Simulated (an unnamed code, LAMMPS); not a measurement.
**What do other settings change for liquid (Cs,Na,K)Cl at 1200 K (62 atoms)?**

Density of this cell: 2.12 g/cm³. The cell holds 62 atoms: 12 Cs, 10 Na, 9 K and 31 Cl. Its edges and angles: a = 13.699 Å, b = 13.699 Å, c = 13.699 Å, α = 90.0°, β = 90.0°, γ = 90.0°. 62 atoms (12 Cs, 10 Na, 9 K, 31 Cl) placed at random at 2.12 g/cm³, melted at 1800 K for 10 ps at fixed volume with the Lennard-Jones and Coulomb ion parameters for SPC/E (Joung and Cheatham, J. Phys. Chem. B 112, 9020 (2008)), full charges. Snapshot at the end of a hold of 20 ps at 1200 K and fixed volume.

Geometry: as built.

Reference run: Kohn-Sham DFT, PBE, PAW (set soft_2), plane waves (unnamed code), cutoff 420 eV, Γ point, gaussian smearing of 0.05 eV.

- r.m.s. force component: 0.4238 eV/Å
- pressure: 0.4394 GPa
- gap (highest filled to lowest empty level): 3.206 eV
- SCF cycles: 7
- time: 23 s on 4 threads of Arm Neoverse V2, shared host

Variants, in no order:
A. support functions medium
B. cutoff 600 eV
C. cutoff 350 eV
D. functional r2SCAN (500 eV)

Q: Order the variants from the smallest to the largest r.m.s. change of the forces.

B, C, A, D.

```
                      variant  Δ force, r.m.s. (meV/Å)  share of r.m.s. force (%)
             B. cutoff 600 eV                    0.061                     0.0145
             C. cutoff 350 eV                    0.116                     0.0274
  A. support functions medium                    0.481                      0.114
D. functional r2SCAN (500 eV)                     35.6                       8.40
```

[Logs are printed without paths, hosts, clocks, repeated set-up lines and the standing remarks that a program may print on its own settings, such as how far it seeks lower states.]

[Hosts, paths, dates, database ids (printed as entryN), source tags and the programs' standing remarks are cut or masked in the printed files.]
